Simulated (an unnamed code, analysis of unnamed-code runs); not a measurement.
# V_O (F centre) (+1) in a 48-atom cell of Li2O (Fm-3m)

Aim: the structure, spin and electronic states of V_O (F centre) in Li2O (Fm-3m) with charge +1. The model is a cell of 48 host atoms with 1 O taken out.

Calculated with the unnamed code; plane-wave PAW DFT, PBE; relaxation and single points of a defect supercell at fixed charge in a uniform background.

## Step 1: Set-up

The cell holds 47 atoms: 32 Li and 15 O. Its edges and angles: a = 8.012 Å, b = 8.012 Å, c = 8.012 Å, α = 109.5°, β = 109.5°, γ = 109.5°. It derives from Li2O (space group Fm-3m). Nearest the centre at fractional (0.500, 0.250, 0.250): Li5 at 2.00 Å, Li14 at 2.00 Å, Li11 at 2.00 Å, Li10 at 2.00 Å, Li25 at 2.00 Å, Li26 at 2.00 Å, Li22 at 2.00 Å, Li31 at 2.00 Å. The cell carries charge +1.

Known beforehand: the electronic dielectric constant, 2.92, and the static one, 7.83, from a response run on this crystal (DFPT, PBE) at that run's own cell.

The cell's shortest repeat is 8.0 Å.

The total moment is held at 1 μB.

## Step 2: Geometry, PBE

Each atom starts 0.05 Å or so off its site in a random direction: a symmetric start keeps its symmetry, and would miss off-centre moves and Jahn–Teller distortions. Forces are taken at the zone centre alone. The cell holds 1 electron fewer than the neutral one, with a uniform background that keeps it neutral on the whole. The electron count is odd, so at least one spin is unpaired; this run locks the moment at 1 μB.

File qp1_M1.relax_smeared/input.yaml:

```yaml
crystal:
  lattice:
    - [-4.62573434, 4.62573434, 4.62573434]
    - [4.62573434, -4.62573434, 4.62573434]
    - [4.62573434, 4.62573434, -4.62573434]
  atoms:
    - { symbol: Li, position: [0.0, 0.0, 0.25] }
    - { symbol: Li, position: [0.0, 0.25, 0.0] }
    - { symbol: Li, position: [0.0, 0.5, 0.75] }
    - { symbol: Li, position: [0.0, 0.75, 0.5] }
    - { symbol: Li, position: [0.25, 0.0, 0.0] }
    - { symbol: Li, position: [0.25, 0.25, 0.75] }
    - { symbol: Li, position: [0.25, 0.5, 0.5] }
    - { symbol: Li, position: [0.25, 0.75, 0.25] }
    - { symbol: Li, position: [0.5, 0.0, 0.75] }
    - { symbol: Li, position: [0.5, 0.25, 0.5] }
    - { symbol: Li, position: [0.5, 0.5, 0.25] }
    - { symbol: Li, position: [0.5, 0.75, 0.0] }
    - { symbol: Li, position: [0.75, 0.0, 0.5] }
    - { symbol: Li, position: [0.75, 0.25, 0.25] }
    - { symbol: Li, position: [0.75, 0.5, 0.0] }
    - { symbol: Li, position: [0.75, 0.75, 0.75] }
    - { symbol: Li, position: [0.0, 0.0, 0.75] }
    - { symbol: Li, position: [0.0, 0.25, 0.5] }
    - { symbol: Li, position: [0.0, 0.5, 0.25] }
    - { symbol: Li, position: [0.0, 0.75, 0.0] }
    - { symbol: Li, position: [0.25, 0.0, 0.5] }
    - { symbol: Li, position: [0.25, 0.25, 0.25] }
    - { symbol: Li, position: [0.25, 0.5, 0.0] }
    - { symbol: Li, position: [0.25, 0.75, 0.75] }
    - { symbol: Li, position: [0.5, 0.0, 0.25] }
    - { symbol: Li, position: [0.5, 0.25, 0.0] }
    - { symbol: Li, position: [0.5, 0.5, 0.75] }
    - { symbol: Li, position: [0.5, 0.75, 0.5] }
    - { symbol: Li, position: [0.75, 0.0, 0.0] }
    - { symbol: Li, position: [0.75, 0.25, 0.75] }
    - { symbol: Li, position: [0.75, 0.5, 0.5] }
    - { symbol: Li, position: [0.75, 0.75, 0.25] }
    - { symbol: O, position: [0.0, 0.0, 0.0] }
    - { symbol: O, position: [0.0, 0.25, 0.75] }
    - { symbol: O, position: [0.0, 0.5, 0.5] }
    - { symbol: O, position: [0.0, 0.75, 0.25] }
    - { symbol: O, position: [0.25, 0.0, 0.75] }
    - { symbol: O, position: [0.25, 0.25, 0.5] }
    - { symbol: O, position: [0.25, 0.5, 0.25] }
    - { symbol: O, position: [0.25, 0.75, 0.0] }
    - { symbol: O, position: [0.5, 0.0, 0.5] }
    - { symbol: O, position: [0.5, 0.25, 0.25] }
    - { symbol: O, position: [0.5, 0.5, 0.0] }
    - { symbol: O, position: [0.5, 0.75, 0.75] }
    - { symbol: O, position: [0.75, 0.0, 0.25] }
    - { symbol: O, position: [0.75, 0.25, 0.0] }
    - { symbol: O, position: [0.75, 0.5, 0.75] }
    - { symbol: O, position: [0.75, 0.75, 0.5] }
  supercell: [1, 1, 1]
  defects: [{ vacancy: 41 }]
total_charge: 1
basis:
  ecutwfc: 420
  xc_grid: 2
hamiltonian:
  xc: pbe
kpoints:
  mp_grid: { grid: [1, 1, 1] }
magnetization:
  spin_polarized: true
  initial_magnetization: 1
  spin_locking: { lock_magnetization: hard }
scf:
  occupations: { method: fermi_dirac, width: 0.01 }
  max_iter: 60
output:
  forces: true
  charged_corrections: { epsilon: 2.92, static_epsilon: 7.83 }
relax:
  f_tol: 0.01
  max_steps: 80
  random_displacement: { amplitude: 0.05, seed: 7 }
checkpoint:
  write: "../qp1_M1.relax_smeared.run"
  compress: false
  write_wavefunctions: true
  write_every: 100000
```

On the command line:

```console
$ dft run input.yaml --threads 4 --pin off --max-ram 7536MiB --backend cpu --events-out ev --progress --plain --runs-dir out
```

Numbers of over 12 decimals in the logs are rounded to 6 here.

What it wrote:

```text
[... repeated set-up lines and file paths are left out, and long positions are rounded to six places ...]
Engine: dft, x86_64-unknown-linux-gnu
Pseudopotentials: kind: paw
Pseudopotential: Li, paw, valence charge 3, recommended cutoff 420 eV (normal), Li.paw
Pseudopotential: O, paw, valence charge 6, recommended cutoff 420 eV (normal), O.paw
Functional definition: PBE
  parameter kappa = 0.804
  parameter beta = 0.066725
  exchange = pbe_x(kappa = kappa, mu = beta*pi^2/3)
  correlation = pbe_c(beta = beta)
Crystal: 47 atoms, lattice volume = 395.915 Å³
Basis set: ecut = 420 eV, 7803 PW (Γ), exchange–correlation on 108×108×108 points (8 copies of the dense FFT grid, shifted against one another)
Bands: 140, of which v1, the nominal top of the filled ones, is band 93 counted from 1 (92 counted from 0)
Symmetry: 1 space group operations
k-points: 1
Non-local potential: Li, projectors of the file, l = 0: 3, l = 1: 2, l = 2: 1
Non-local potential: O, projectors of the file, l = 0: 2, l = 1: 2, l = 2: 1
PAW form: soft (Blöchl's): semilocal exchange-correlation on the pseudo side does not see the compensation charge
PAW one-centre angular grid: Li, 110 points (default); XC on 64 Gauss nodes
PAW one-centre angular grid: O, 110 points (default); XC on 64 Gauss nodes
Initial density: superposition of atomic densities (chi_scale 0.1, normalization cell, long waves kept (reshape's long-wave potential 0.32 eV rms))
Starting moments: Σ|m| = 1 μB on 47 of 47 sites
Initial wavefunctions: pseudopotential atomic-orbital guess
Functional: x = pbe(κ = 0.804, μ = 0.219515), c = pbe(β = 0.066725)
SCF iter   1: F=—  HF=-15110.750860 eV  |F-HF|=—  |Δ(HF+E_count)|=         —  Δρ=2.71e-2 (↑2.23e-2 ↓2.71e-2)  dr2=7.59e0  dr2_m=8.82e-2  M=1.000 μB ∫|m|=1.008 μB  β_m=0.30  ethr=3.10e-3  ⟨swp⟩=5.0  Hψ=1084  notcnv=0  defer=60
preconditioner: auto → Resta (q_TF=auto, 2.403 Å⁻¹)  ε∞=2.9  [insulator: Δε(μ)=1.413 eV  Ē_g=14.715 eV  σ=0.010 eV  W_gap=1.00  n_scr=86 (ndim 8)  ℏωp=20.5 eV  f_vac=0.000  D(μ)=0.00/eV (n_scr^D=0)  ε∞_Penn≈2.9]
spin=Collinear: Resta preconditioning applied to the charge; magnetization (m = ρ↑ − ρ↓) channel mixes plain (no charge-response kernel on spin).
SCF iter   2: F=—  HF=-15109.975762 eV  |F-HF|=—  |Δ(HF+E_count)|=   7.75e-1  Δρ=2.02e-2 (↑1.70e-2 ↓2.02e-2)  dr2=4.22e0  dr2_m=4.76e-2  M=1.000 μB ∫|m|=1.011 μB  β_m=0.65  ethr=3.10e-3  ⟨swp⟩=2.0  Hψ=332  notcnv=0  defer=78
SCF iter   3: F=—  HF=-15110.202097 eV  |F-HF|=—  |Δ(HF+E_count)|=   2.26e-1  Δρ=3.60e-3 (↑3.44e-3 ↓3.60e-3)  dr2=2.45e-1  dr2_m=1.99e-4  M=1.000 μB ∫|m|=1.028 μB  β_m=0.60  ethr=2.28e-3  ⟨swp⟩=2.0  Hψ=306  notcnv=0  defer=80
SCF iter   4: F=—  HF=-15110.209987 eV  |F-HF|=—  |Δ(HF+E_count)|=   7.89e-3  Δρ=1.40e-3 (↑1.27e-3 ↓1.40e-3)  dr2=1.69e-2  dr2_m=2.00e-4  M=1.000 μB ∫|m|=1.029 μB  β_m=0.80  ethr=1.32e-4  ⟨swp⟩=3.0  Hψ=387  notcnv=0  defer=80
SCF iter   5: F=—  HF=-15110.226672 eV  |F-HF|=—  |Δ(HF+E_count)|=   1.67e-2  Δρ=4.57e-4 (↑4.56e-4 ↓4.57e-4)  dr2=2.38e-3  dr2_m=3.13e-6  M=1.000 μB ∫|m|=1.028 μB  β_m=0.79  ethr=9.14e-6  ⟨swp⟩=3.0  Hψ=351  notcnv=0  defer=80
SCF iter   6: F=—  HF=-15110.227500 eV  |F-HF|=—  |Δ(HF+E_count)|=   8.28e-4  Δρ=2.67e-4 (↑2.63e-4 ↓2.67e-4)  dr2=8.49e-4  dr2_m=6.49e-7  M=1.000 μB ∫|m|=1.027 μB  β_m=0.63  ethr=1.29e-6  ⟨swp⟩=2.0  Hψ=376  notcnv=0  defer=80
SCF iter   7: F=—  HF=-15110.227364 eV  |F-HF|=—  |Δ(HF+E_count)|=   1.36e-4  Δρ=4.03e-5 (↑4.03e-5 ↓3.88e-5)  dr2=1.48e-5  dr2_m=4.88e-7  M=1.000 μB ∫|m|=1.027 μB  β_m=0.81  ethr=4.59e-7  ⟨swp⟩=2.5  Hψ=358  notcnv=0  defer=80
SCF iter   8: F=-15110.227417 eV  HF=-15110.227416 eV  |F-HF|=3.82e-7  |Δ(HF+E_count)|=   5.21e-5  Δρ=7.40e-6 (↑6.95e-6 ↓7.40e-6)  dr2=7.20e-7  dr2_m=4.11e-9  M=1.000 μB ∫|m|=1.027 μB  ethr=1.35e-9  ⟨swp⟩=4.0  Hψ=711  notcnv=0
SCF 1 converged in 8 iterations: F = -15110.227417 eV  dr2 = 7.20e-7
  greatest PAW one-centre occupation: 1.000 electrons in one spin orbital (limit 2), on the Li atom at site 21 (counted from 0), in its partial waves of l = 0
relax step   1: F+E_penalty+E_count = -15110.22741659 eV  Δ(F+E_penalty+E_count) = +0.000e0 eV  max|allowed force component| = 1.064e0 eV/Å  Δτ_max = 0.0000 Å  (8 SCF iters, dr2 threshold 2.50e-6 eV, accepted)
[... the SCF cycles and remarks between the steps are left out from here to the last step ...]
relax step   2: F+E_penalty+E_count = -15111.21586086 eV  Δ(F+E_penalty+E_count) = -9.884e-1 eV  max|allowed force component| = 4.520e-1 eV/Å  Δτ_max = 0.1516 Å  (7 SCF iters, dr2 threshold 7.08e-5 eV, accepted)
relax step   3: F+E_penalty+E_count = -15111.47854158 eV  Δ(F+E_penalty+E_count) = -2.627e-1 eV  max|allowed force component| = 9.833e-3 eV/Å  Δτ_max = 0.0867 Å  (8 SCF iters, dr2 threshold 1.28e-5 eV, accepted)
iter 1 solved again at ethr=8.73e-11 eV; its pass at ethr=3.10e-3 eV (dr2=1.61e-7 eV) is discarded
SCF iter   1: F=—  HF=-15111.478542 eV  |F-HF|=—  |Δ(HF+E_count)|=         —  Δρ=3.71e-6 (↑3.18e-6 ↓3.71e-6)  dr2=1.61e-7  dr2_m=2.38e-9  M=1.000 μB ∫|m|=1.025 μB  β_m=0.30  ethr=8.73e-11  ⟨swp⟩=1.0  Hψ=839  notcnv=0  defer=84
iter 2 did not close the SCF: its close was put off for a magnetic moment that had not settled (scf_convergence_deferred on its scf_iter line)
SCF iter   2: F=-15111.478542 eV  HF=-15111.478542 eV  |F-HF|=7.12e-9  |Δ(HF+E_count)|=   2.52e-8  Δρ=1.56e-6 (↑1.38e-6 ↓1.56e-6)  dr2=3.23e-8  dr2_m=1.44e-9  M=1.000 μB ∫|m|=1.025 μB  β_m=0.38  ethr=5.41e-11  ⟨swp⟩=2.0  Hψ=628  notcnv=0
iter 3 did not close the SCF: its close was put off for a magnetic moment that had not settled (scf_convergence_deferred on its scf_iter line)
SCF iter   3: F=-15111.478542 eV  HF=-15111.478542 eV  |F-HF|=6.17e-10  |Δ(HF+E_count)|=   1.78e-9  Δρ=8.67e-7 (↑8.67e-7 ↓8.13e-7)  dr2=1.05e-8  dr2_m=5.72e-10  M=1.000 μB ∫|m|=1.025 μB  β_m=0.69  ethr=1.75e-11  ⟨swp⟩=1.0  Hψ=563  notcnv=0
SCF iter   4: F=-15111.478542 eV  HF=-15111.478542 eV  |F-HF|=6.91e-11  |Δ(HF+E_count)|=   3.90e-9  Δρ=1.51e-7 (↑1.26e-7 ↓1.51e-7)  dr2=2.56e-10  dr2_m=4.88e-12  M=1.000 μB ∫|m|=1.025 μB  ethr=5.66e-12  ⟨swp⟩=1.0  Hψ=591  notcnv=0
SCF 4 converged in 4 iterations: F = -15111.478542 eV  dr2 = 2.56e-10
relax step   4: F+E_penalty+E_count = -15111.47854167 eV  Δ(F+E_penalty+E_count) = -9.207e-8 eV  max|allowed force component| = 9.831e-3 eV/Å  Δτ_max = 0.0000 Å  (4 SCF iters, accepted)
NSCF: frozen V_eff on 1 k-points
the band table was solved once a step of the walk had ended and its energy, with any forces and stress, was formed, with the checks that follow a solve (1414 applications of the Hamiltonian). They found nothing against the state; [...]
SCF converged after 4 iterations
Magnetization: 1.0000 μB (93.0000 up, 92.0000 down)
Absolute magnetization: 1.0264 μB (∫|ρ↑−ρ↓|, with the PAW one-centre terms)
Spin contamination: 0.0021 ħ² per cell (⟨S²⟩ above its minimum at these occupations)
Per-site moments (μB) at R_I (Å): [(0.000542181, 0.817618), (0.000540414, 0.817608), (0.000538426, 0.816849), [... 44 left out ...]
Free energy (F): -15111.478542 eV
Harris-Foulkes:  -15111.478542 eV  (|F-HF|=6.91e-11)
Internal energy: -15111.478542 eV  (E = F + TS)
E sigma→0 (E₀):  -15111.478542 eV
Fermi energy:    5.057853 (↑ 6.046923, ↓ 4.236450) eV
--- Per-component energies (eV) ---
  E_band       = -2792.097119
  E_kinetic    = 3378.976029
  E_local      = -9264.842522  (includes V_loc(G=0)·N_el)
  E_nonlocal   = -337.974134
  E_hartree    = 3132.683783
  E_xc         = -1478.495737
  E_vxc        = -1892.183095  (∫ρ·V_xc dr)
  E_paw        = -3045.171541  (= ΣΔE_a)
  E_vpaw       = -941.480342  (= ΣTr[D̂ρ^β])
  E_aug_tail   = 0.038729  (compensation charges beyond the density's cutoff)
  E_ewald      = -7496.693148
  E_smearing   = -0.000000  (= −TS)
  E_closure    = 0.000000  (closes the sum)
  E_deformation_potential = 17.001309  (in the stress; not in F)
  Σ components = -15111.478542   (vs F -15111.478542, Δ=0.00e0)
--- Forces (eV/Å), atoms counted from 1 ---
  atom   1  Li     0.00154458     0.00332242     0.00088667
  atom   2  Li    -0.00107949    -0.00184689     0.00009717
  [... 2 atoms left out ...]
  atom   5  Li     0.00716431     0.00457783     0.00879066
  [... 4 atoms left out ...]
  atom  10  Li    -0.00349196    -0.00773795     0.00654777
  atom  11  Li    -0.00529078     0.00330949    -0.00786200
  [... 2 atoms left out ...]
  atom  14  Li     0.00414130    -0.00431883    -0.00692552
  [... 7 atoms left out ...]
  atom  22  Li    -0.00442844     0.00350722     0.00641301
  [... 2 atoms left out ...]
  atom  25  Li     0.00459101    -0.00284202     0.00674531
  atom  26  Li     0.00611713     0.00376844    -0.00312529
  [... 4 atoms left out ...]
  atom  31  Li    -0.00359797    -0.00742834    -0.00152999
  [... 9 atoms left out ...]
  atom  41  O      0.00205170     0.00696898    -0.00859754
  atom  42  O      0.00165869    -0.00944977     0.00812013
  [... 5 atoms left out ...]
  max |Σ_I F_I| component: 2.27e-6 eV/Å
--- Charged-cell corrections in eV (Makov–Payne, q = +1.000 e, ε = 7.830) ---
  F (periodic)     = -15111.478542  (uncorrected; the corrections below are reported, never added to it)
  E_corr1          = +0.361709  (monopole, q²α_M/2εL)
  F Makov-Payne    = -15111.116833  (F + E_corr1; no measured alignment; for a localised charge, not one spread in a band: unchecked)
  no potential alignment in this run, which stands beside a crystal: run the host's input off dft write-host-input, and read the two finished runs by dft place-levels (neither reads a slab, a wire or a sheet, whose cell leaves a vacuum)
--- Band table (eV) ---
  k-point 0 ↑: bands = ["-40.2835", "-40.2392", "-40.2386", "-40.2384", [... 132 left out ...] "16.1231", "16.1251", "16.1579", "16.1583"]
  k-point 0 ↓: bands = ["-40.2600", "-40.2123", "-40.2118", "-40.2116", [... 132 left out ...] "16.1437", "16.1458", "16.1756", "16.1758"]
--- Relaxed structure (4 steps of the walk, 4 accepted, 0 SCFs on fresh bases) ---
  F+E_penalty+E_count = -15111.47854167 eV   max|allowed force component| = 9.831e-3 eV/Å
  atoms:
    - { symbol: Li, position: [-0.002879, -0.003324, 0.249138] }
    - { symbol: Li, position: [-0.002519, 0.249882, -0.003525] }
    [... 2 atoms left out ...]
    - { symbol: Li, position: [0.225962, -0.022894, -0.023163] }
    [... 4 atoms left out ...]
    - { symbol: Li, position: [0.498774, 0.249734, 0.522084] }
    - { symbol: Li, position: [0.499021, 0.522411, 0.249615] }
    [... 2 atoms left out ...]
    - { symbol: Li, position: [0.771172, 0.250036, 0.249569] }
    [... 7 atoms left out ...]
    - { symbol: Li, position: [0.226711, 0.249867, 0.249574] }
    [... 2 atoms left out ...]
    - { symbol: Li, position: [0.498602, -0.022373, 0.249386] }
    - { symbol: Li, position: [0.498596, 0.249666, -0.022759] }
    [... 4 atoms left out ...]
    - { symbol: Li, position: [0.770996, 0.522069, 0.521932] }
    [... 9 atoms left out ...]
    - { symbol: O, position: [0.498734, 0.000466, 0.498967] }
    - { symbol: O, position: [0.498840, 0.499431, 0.000154] }
    [... 5 atoms left out ...]
```

Run time: 4.3 s. Hardware: 4 threads of AMD EPYC 9R45, shared host; peak memory 0.7 GiB; 16 s of CPU time.

The steps of the relaxation:

| step | energy less that of the first step (eV) | largest force component (eV/Å) |
| --- | --- | --- |
| 1 | 0.0000 | 1.0643 |
| 2 | -0.9884 | 0.4520 |
| 3 | -1.2511 | 0.0098 |
| 4 | -1.2511 | 0.0098 |

The atoms that moved most (Å, from the sites as typed, ahead of the random displacement, the mean shift of all atoms taken out):

| atom | dx | dy | dz | length |
| --- | --- | --- | --- | --- |
| Li5 | -0.105 | -0.105 | -0.106 | 0.183 |
| Li10 | 0.103 | 0.105 | -0.105 | 0.181 |
| Li14 | -0.103 | 0.103 | 0.104 | 0.179 |
| Li11 | 0.103 | -0.102 | 0.105 | 0.179 |
| Li31 | 0.103 | 0.104 | 0.102 | 0.178 |
| Li25 | -0.103 | 0.102 | -0.103 | 0.178 |
| Li26 | -0.104 | -0.103 | 0.101 | 0.177 |
| Li22 | 0.102 | -0.101 | -0.103 | 0.177 |

The largest force component ends at 0.0098 eV/Å, within the tolerance of 0.01 eV/Å. The energy fell by 1.25 eV, counted from the randomly displaced start.

The atoms nearest to the centre after the run:

| atom | distance (Å) |
| --- | --- |
| Li14 | 2.174 |
| Li31 | 2.177 |
| Li25 | 2.177 |
| Li26 | 2.181 |
| Li10 | 2.184 |
| Li11 | 2.186 |
| Li22 | 2.188 |
| Li5 | 2.190 |

(Part 1 of 2 ends here.)

[Logs are printed without paths, hosts, clocks, repeated set-up lines and the standing remarks that a program may print on its own settings, such as how far it seeks lower states.]

[Hosts, paths, dates, database ids (printed as entryN), source tags and the programs' standing remarks are cut or masked in the printed files.]

[A defect's name tells the site on which it was built; relaxed atoms can leave that site.]

[For some hosts the program warned that the k-mesh of the response run may be too coarse for force constants and the static dielectric constant; such warnings are not shown here.]
